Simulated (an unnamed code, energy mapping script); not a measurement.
# MnSe: J from the energies of magnetic orders, part 2 of 2

Wanted: the magnetic order of MnSe, its couplings and an estimate of its ordering temperature, by PBE+U (4 eV).

PBE with U = 4 eV on Mn d, ortho-atomic projectors; plane waves, U on orthogonalised atomic orbitals unless named otherwise, collinear spin, no spin–orbit coupling.

So far. Step 4 (Run 1 (parallel; cell A, 4 atoms)): The run ends ferromagnetic.

The database entry behind the starting cell is an old determination (1938), so it need not match the best structure at ambient conditions.

**5. Compensated +− start in cell A (4 atoms)**

This order reverses 6 of the 12 neighbours at 4.12 Å and 6 of the 6 neighbours at 5.82 Å, counted for an average magnetic atom.

input.yaml reads:

```yaml
crystal:
  lattice:
    - [0.0, -2.91, -2.91]
    - [-2.91, 0.0, -2.91]
    - [2.91, 2.91, -5.82]
  atoms:
    - { symbol: Mn, position: [0.5, 0.5, 0.5], spin: 4.5 }
    - { symbol: Mn, position: [0.0, 0.0, 0.0], spin: -4.5 }
    - { symbol: Se, position: [0.125, 0.125, 0.625] }
    - { symbol: Se, position: [0.625, 0.625, 0.125] }
magnetization:
  spin_polarized: true
kpoints:
  mp_grid: { grid: [6, 6, 6] }
hamiltonian:
  xc: pbe
  hubbard:
    sites:
      - { species: Mn, l: d, u_eff: 4.0 }
      - { site: 0, l: d, u_eff: 4.0, starting_ns: [{ spin: up, occupation_matrix: mn1_major }, { spin: down, occupation_matrix: mn1_minor }] }
      - { site: 1, l: d, u_eff: 4.0, starting_ns: [{ spin: up, occupation_matrix: mn1_minor }, { spin: down, occupation_matrix: mn1_major }] }
    projectors: ortho-atomic
    occupation_matrices:
      mn1_major:
        matrix:
          - [0.997, 0.0, 0.0, 0.0, 0.0]
          - [0.0, 0.994, 0.0, 0.0, 0.0]
          - [0.0, 0.0, 0.994, 0.0, 0.0]
          - [0.0, 0.0, 0.0, 0.997, 0.0]
          - [0.0, 0.0, 0.0, 0.0, 0.994]
      mn1_minor:
        matrix:
          - [0.025, 0.0, 0.0, 0.0, 0.0]
          - [0.0, 0.077, 0.0, 0.0, 0.0]
          - [0.0, 0.0, 0.077, 0.0, 0.0]
          - [0.0, 0.0, 0.0, 0.025, 0.0]
          - [0.0, 0.0, 0.0, 0.0, 0.077]
scf:
  occupations: { method: fermi_dirac, width: 0.05 }
output:
  eigenvalues: true
  write_density: true
  write_potential: true
  elf: true
  volumetric_format: npy
```

The run is started by

```console
$ dft run input.yaml --threads 4 --pin off --max-ram 8192MiB --backend cpu --events-out ev --progress --plain --runs-dir out
```

Numbers of over 12 decimals in the logs are rounded to 6 here.

Output:

```text
[...]
Crystal: 4 atoms, lattice volume = 98.569 Å³
Basis set: ecut = 420 eV, 1901 PW (Γ)
Bands: 43, of which v1, the nominal top of the filled ones, is band 31 counted from 1 (30 counted from 0)
Symmetry: 6 space group operations
[...]
k-points: 32 of 216 (time reversal used)
[...]
Starting moments: Σ|m| = 9 μB on 2 of 4 sites
Starting magnetic order: antiferromagnet; a translation exchanges its spin sublattices: spin-degenerate at every k-point
[...]
SCF iter   1: F=—  HF=-18739.131868 eV  |F-HF|=—  |Δ(HF+E_count)|=         —  Δρ=7.83e-2 (↑7.83e-2 ↓7.83e-2)  dr2=2.51e1  dr2_m=1.72e-1  M=0.000 μB ∫|m|=8.457 μB  β_m=0.30  ethr=3.10e-3  ⟨swp⟩=5.7  Hψ=5014  notcnv=0  defer=5
[...]
SCF iter  12: F=-18735.808296 eV  HF=-18735.808296 eV  |F-HF|=9.30e-9  |Δ(HF+E_count)|=   6.50e-8  Δρ=1.05e-6 (↑1.05e-6 ↓1.05e-6)  dr2=5.28e-9  dr2_m=1.21e-10  M=0.000 μB ∫|m|=9.730 μB  ethr=7.13e-11  ⟨swp⟩=1.6  Hψ=3435  notcnv=0
SCF 1 converged in 12 iterations: F = -18735.808296 eV  dr2 = 5.28e-9
[...]
SCF converged after 12 iterations
[...]
Magnetization: 0.0000 μB (31.0000 up, 31.0000 down)
Absolute magnetization: 9.7331 μB (∫|ρ↑−ρ↓|, with the PAW one-centre terms)
[...]
Per-site moments (μB) at R_I (Å): [(4.362005, 1.039555), (-4.362005, 1.039555), (0.010831, 1.039555), (-0.010831, 1.039555)]
Free energy (F): -18735.808296 eV
[...]
Internal energy: -18735.808296 eV  (E = F + TS)
E sigma→0 (E₀):  -18735.808296 eV
Fermi energy:    8.516131 eV
[...]
--- Specified on-site occupations, and those of the state reported ---
  electrons in the specified blocks: 10.5140 specified, 10.5839 found
[...]
--- Band table (eV; the first three rows and the last of 64) ---
  k-point 0 ↑: bands = [... 27 lower, 5.8130, 6.8826, 7.5466, 7.5466, 9.3659, 10.7228, 10.7228, 11.0402, ... 8 higher]
  k-point 1 ↑: bands = [... 27 lower, 5.8091, 6.6054, 7.5444, 7.5444, 9.6553, 10.7301, 10.7301, 11.0596, ... 8 higher]
  k-point 2 ↑: bands = [... 27 lower, 5.8014, 6.0724, 7.5399, 7.5399, 10.2225, 10.7441, 10.7441, 11.0518, ... 8 higher]
  k-point 31 ↓: bands = [... 27 lower, 4.6793, 5.0843, 5.8277, 5.9365, 9.9572, 10.3596, 10.7023, 10.8764, ... 8 higher]
Occupation matrices written to <dir>
```

It took 6.3 s on 4 threads of Arm Neoverse V1, shared host; peak memory 0.52 GiB.

Spin moment in the sphere by atom:

```csv
atom,spin moment in the sphere (μB)
Mn1,4.36
Mn2,-4.36
Se3,0.01
Se4,-0.01
```

The run ends antiferromagnetic, 62.61 meV a magnetic atom below the parallel order of its cell.

Spin density in the ac plane at fractional y = 0.000, with atoms of Mn within 0.2 Å of it.

Values in e/Å³, 24 rows by 14 columns, each cell a mean:
```
-5.9 -4.1 -1.1 -0.3 -0.1  0.0  0.0  0.0  0.0  0.0 -0.1 -0.2 -1.1 -3.3
-2.1 -1.8 -0.7 -0.3 -0.1  0.0  0.0  0.0  0.0  0.0  0.0 -0.1 -0.4 -1.1
-0.3 -0.3 -0.2 -0.1 -0.1  0.0  0.0  0.0  0.0  0.0  0.0  0.0 -0.1 -0.2
-0.1 -0.1 -0.1  0.0  0.0  0.0  0.0  0.0  0.0  0.0  0.0  0.0  0.0  0.0
 0.0  0.0  0.0  0.0  0.0  0.0  0.0  0.0  0.0  0.0  0.0  0.0  0.0  0.0
 0.0  0.0  0.0  0.0  0.0  0.0  0.0  0.0  0.0  0.0  0.0  0.0  0.0  0.0
 0.0  0.0  0.0  0.0  0.0  0.0  0.0  0.0  0.0  0.0  0.0  0.0  0.0  0.0
 0.0  0.0  0.0  0.0  0.0  0.0  0.0  0.0  0.0  0.0  0.0  0.0  0.0  0.0
 0.0  0.0  0.0  0.0  0.0  0.0  0.0  0.0  0.0  0.0  0.0  0.0  0.0  0.0
 0.0  0.0  0.0  0.0  0.0  0.0  0.0  0.0  0.0  0.0  0.0  0.0  0.0  0.0
 0.0  0.0  0.0  0.0  0.0  0.0  0.0  0.0  0.0  0.0  0.0  0.0  0.0  0.0
 0.0  0.0  0.0  0.0  0.0  0.0  0.0  0.0  0.0  0.0  0.0  0.0  0.0  0.0
 0.0  0.0  0.0  0.0  0.0  0.0  0.0  0.0  0.0  0.0  0.0  0.0  0.0  0.0
 0.0  0.0  0.0  0.0  0.0  0.0  0.0  0.0  0.0  0.0  0.0  0.0  0.0  0.0
 0.0  0.0  0.0  0.0  0.0  0.0  0.0  0.0  0.0  0.0  0.0  0.0  0.0  0.0
 0.0  0.0  0.0  0.0  0.0  0.0  0.0  0.0  0.0  0.0  0.0  0.0  0.0  0.0
 0.0  0.0  0.0  0.0  0.0  0.0  0.0  0.0  0.0  0.0  0.0  0.0  0.0  0.0
 0.0  0.0  0.0  0.0  0.0  0.0  0.0  0.0  0.0  0.0  0.0  0.0  0.0  0.0
 0.0  0.0  0.0  0.0  0.0  0.0  0.0  0.0  0.0  0.0  0.0  0.0  0.0  0.0
-0.1  0.0  0.0  0.0  0.0  0.0  0.0  0.0  0.0  0.0  0.0 -0.1 -0.1 -0.1
-0.2 -0.1 -0.1  0.0  0.0  0.0  0.0  0.0  0.0  0.0 -0.1 -0.1 -0.3 -0.3
-0.9 -0.4 -0.1 -0.1  0.0  0.0  0.0  0.0  0.0  0.0 -0.1 -0.3 -0.7 -1.1
-4.2 -2.0 -0.4 -0.1  0.0  0.0  0.0  0.0  0.0  0.0 -0.1 -0.4 -1.8 -4.0
-7.9 -4.3 -0.9 -0.2 -0.1  0.0  0.0  0.0  0.0  0.0 -0.1 -0.4 -2.1 -5.9
```
Columns run along a (4.1 Å), rows up along c (7.1 Å). Atoms in or near the plane, at fractional coordinates: Mn at (0.00, 0.00).

ELF in the ac plane at fractional y = 0.000, with atoms of Mn within 0.2 Å of it. It is the smooth field of the valence electrons, not physical close to the nuclei.

Ten even steps from '0' (0.02) to '9' (0.88), each cell a mean:
```
98521244431158
76421122221125
22111100000111
22222100000122
77775310000256
89987631001367
88888763001378
87678874101378
87568886200368
88778886310257
88888887310136
78888876310024
45777764210002
12445432100000
00111110000000
00000000000000
00000000000000
00011111000000
11123443211111
11234555321111
21135666531122
53125677631245
86313677641268
98422466531279
```
Columns run along a (4.1 Å), rows up along c (7.1 Å). Atoms in or near the plane, at fractional coordinates: Mn at (0.00, 0.00).

**6. Order 3: parallel, cell B of 4 atoms**

A new cell needs its own zero of energy.

This run holds the same structure in another cell (c 7.128 → 5.820 Å, α 73.2 → 90.0°, β 73.2 → 90.0°, γ 60.0 → 90.0°).

input.yaml reads:

```yaml
crystal:
  lattice:
    - [0.0, -2.91, -2.91]
    - [0.0, 2.91, -2.91]
    - [5.82, 0.0, 0.0]
  atoms:
    - { symbol: Mn, position: [0.5, 0.5, 0.5], spin: 4.5 }
    - { symbol: Mn, position: [0.0, 0.0, 0.0], spin: 4.5 }
    - { symbol: Se, position: [0.0, 0.5, 0.75] }
    - { symbol: Se, position: [0.5, 0.0, 0.25] }
magnetization:
  spin_polarized: true
kpoints:
  mp_grid: { grid: [6, 6, 4] }
hamiltonian:
  xc: pbe
  hubbard:
    sites:
      - { species: Mn, l: d, u_eff: 4.0 }
      - { site: 0, l: d, u_eff: 4.0, starting_ns: [{ spin: up, occupation_matrix: mn1_major }, { spin: down, occupation_matrix: mn1_minor }] }
      - { site: 1, l: d, u_eff: 4.0, starting_ns: [{ spin: up, occupation_matrix: mn1_major }, { spin: down, occupation_matrix: mn1_minor }] }
    projectors: ortho-atomic
    occupation_matrices:
      mn1_major:
        matrix:
          - [0.997, 0.0, 0.0, 0.0, 0.0]
          - [0.0, 0.994, 0.0, 0.0, 0.0]
          - [0.0, 0.0, 0.994, 0.0, 0.0]
          - [0.0, 0.0, 0.0, 0.997, 0.0]
          - [0.0, 0.0, 0.0, 0.0, 0.994]
      mn1_minor:
        matrix:
          - [0.025, 0.0, 0.0, 0.0, 0.0]
          - [0.0, 0.077, 0.0, 0.0, 0.0]
          - [0.0, 0.0, 0.077, 0.0, 0.0]
          - [0.0, 0.0, 0.0, 0.025, 0.0]
          - [0.0, 0.0, 0.0, 0.0, 0.077]
scf:
  occupations: { method: fermi_dirac, width: 0.05 }
output:
  eigenvalues: true
```

Output:

```text
[...]
Crystal: 4 atoms, lattice volume = 98.569 Å³
Basis set: ecut = 420 eV, 1923 PW (Γ)
Bands: 43, of which v1, the nominal top of the filled ones, is band 31 counted from 1 (30 counted from 0)
Symmetry: 16 space group operations
[...]
k-points: 30 of 144 (time reversal used)
[...]
Starting moments: Σ|m| = 9 μB on 2 of 4 sites
[...]
k-point 0 ↑: bands = [... 27 lower, 2.6236, 2.7655, 2.8425, 4.0600, 5.6091, 5.6091, 8.1557, 8.1557, ... 8 higher]
  k-point 1 ↑: bands = [... 27 lower, 2.6290, 2.6441, 2.7446, 4.6839, 5.9516, 5.9516, 7.0546, 7.7036, ... 8 higher]
  k-point 2 ↑: bands = [... 27 lower, 2.5305, 2.6941, 2.6941, 5.8149, 5.8149, 6.7798, 6.7798, 6.7798, ... 8 higher]
  k-point 29 ↓: bands = [... 27 lower, 9.6144, 10.3198, 10.3198, 10.8996, 10.8996, 10.9453, 10.9453, 11.4533, ... 8 higher]
Occupation matrices written to <dir>
[key lines of the parts left out:]
SCF converged after 11 iterations
Magnetization: 10.0000 μB (36.0000 up, 26.0000 down)
Free energy (F): -18735.683560 eV
Fermi energy:    8.598682 eV
```

It took 8.5 s on 4 threads; peak memory 0.5 GiB.

The run ends ferromagnetic. For each magnetic atom its energy differs from the parallel run of the first cell by -0.24 meV, an error that one common reference would have brought in.

**7. Compensated +− start in cell B (4 atoms)**

This order reverses 8 of the 12 neighbours at 4.12 Å and 0 of the 6 neighbours at 5.82 Å, counted for an average magnetic atom.

Changes to input.yaml since step 6:

```diff
@@ -7,3 +7,3 @@
     - { symbol: Mn, position: [0.5, 0.5, 0.5], spin: 4.5 }
-    - { symbol: Mn, position: [0.0, 0.0, 0.0], spin: 4.5 }
+    - { symbol: Mn, position: [0.0, 0.0, 0.0], spin: -4.5 }
     - { symbol: Se, position: [0.0, 0.5, 0.75] }
@@ -20,3 +20,3 @@
       - { site: 0, l: d, u_eff: 4.0, starting_ns: [{ spin: up, occupation_matrix: mn1_major }, { spin: down, occupation_matrix: mn1_minor }] }
-      - { site: 1, l: d, u_eff: 4.0, starting_ns: [{ spin: up, occupation_matrix: mn1_major }, { spin: down, occupation_matrix: mn1_minor }] }
+      - { site: 1, l: d, u_eff: 4.0, starting_ns: [{ spin: up, occupation_matrix: mn1_minor }, { spin: down, occupation_matrix: mn1_major }] }
     projectors: ortho-atomic
```

Output:

```text
[...]
Crystal: 4 atoms, lattice volume = 98.569 Å³
Basis set: ecut = 420 eV, 1923 PW (Γ)
Bands: 43, of which v1, the nominal top of the filled ones, is band 31 counted from 1 (30 counted from 0)
Symmetry: 8 space group operations
[...]
k-points: 30 of 144 (time reversal used)
[...]
Starting moments: Σ|m| = 9 μB on 2 of 4 sites
[...]
k-point 0 ↑: bands = [... 27 lower, 5.2857, 6.7485, 7.0444, 7.0444, 9.3847, 10.3089, 10.4074, 10.8326, ... 8 higher]
  k-point 1 ↑: bands = [... 27 lower, 5.3615, 6.2611, 6.9817, 6.9817, 9.9783, 10.4549, 10.8314, 10.8943, ... 8 higher]
  k-point 2 ↑: bands = [... 27 lower, 5.4439, 5.8132, 6.9120, 6.9120, 10.4494, 10.8302, 10.8880, 11.2868, ... 8 higher]
  k-point 29 ↓: bands = [... 27 lower, 4.7113, 5.0667, 5.0667, 5.2890, 10.1706, 10.1706, 10.5880, 10.8954, ... 8 higher]
Occupation matrices written to <dir>
[key lines of the parts left out:]
SCF converged after 11 iterations
Magnetization: 0.0000 μB (31.0000 up, 31.0000 down)
Free energy (F): -18735.846307 eV
Fermi energy:    8.266902 eV
```

Run time: 4.8 s. Hardware: 4 threads; peak memory 0.49 GiB.

The run ends antiferromagnetic, 81.37 meV a magnetic atom below the parallel order of its cell.

**8. The fit**

Each energy difference is a sum of couplings weighted by the pairs that the order reverses. A few near shells are fitted to the differences by least squares. Energies are those extrapolated to zero occupation width, not the free energies F.

Energies from the parallel order of the same cell:

```csv
order,atoms,energy (meV a magnetic atom),moments (μB),moments kept as typed,"opposed neighbours at 4.12, 5.82 Å"
parallel in cell A,4,0.00,4.42,yes,"0, 0"
compensated +− in cell A,4,-62.61,4.36,yes,"6, 6"
parallel in cell B,4,0.00,4.42,yes,"0, 0"
compensated +− in cell B,4,-81.37,4.34,yes,"8, 0"
```

The Heisenberg fit (each pair counts twice, positive J is ferromagnetic):

```csv
pair,distance (Å),neighbours,J (meV)
Mn–Mn,4.12,12,-5.09
Mn–Mn,5.82,6,-0.131
```

These orders cannot tell some unfitted shells from fitted ones: the value at 4.12 Å holds J(4.12) + 2 J(7.13); other unfitted shells add to the values wholly or in part. No temperature is drawn.

**9. What came out**

* lowest order tried: compensated +− in cell B
* largest fitted value (a combination of shells), Mn–Mn at 4.12 Å: -5.09 meV

In words: Of the orders tried, MnSe prefers the order “compensated +− in cell B” under PBE+U (4 eV), with 8 of 12 neighbours at 4.12 Å and 0 of 6 neighbours at 5.82 Å opposed. Orders that were not tried, spirals among them, may lie lower. The largest fitted value is -5.1 meV, at 4.12 Å. It is a combination of shells that these orders cannot split, so neither its size nor its sign can be laid on that pair alone. The orders also reverse pairs at 7.13 Å, which are not fitted, so the fitted values hold their part too. No fitted order reverses the pairs at 8.23 Å, so their coupling is unknown and is set to zero in the model. 2 energy differences fix 2 couplings with none to spare, so the fit tests nothing. In the fitted orders moments change by up to 1.7 % against the parallel run of the same cell, so their size stays put. With a near shell that the orders cannot separate, no temperature is given.

[Logs and program files are shortened in this print: banners, set-up blocks, solver, clock and traceback lines can be left out without a mark of their own.]

[Logs are printed without paths, hosts, clocks, repeated set-up lines and the standing remarks that a program may print on its own settings, such as how far it seeks lower states.]

[Hosts, paths, dates, database ids (printed as entryN), source tags and the programs' standing remarks are cut or masked in the printed files.]

[Where a cell is said to come from a database of computed structures, the database is the Materials Project.]
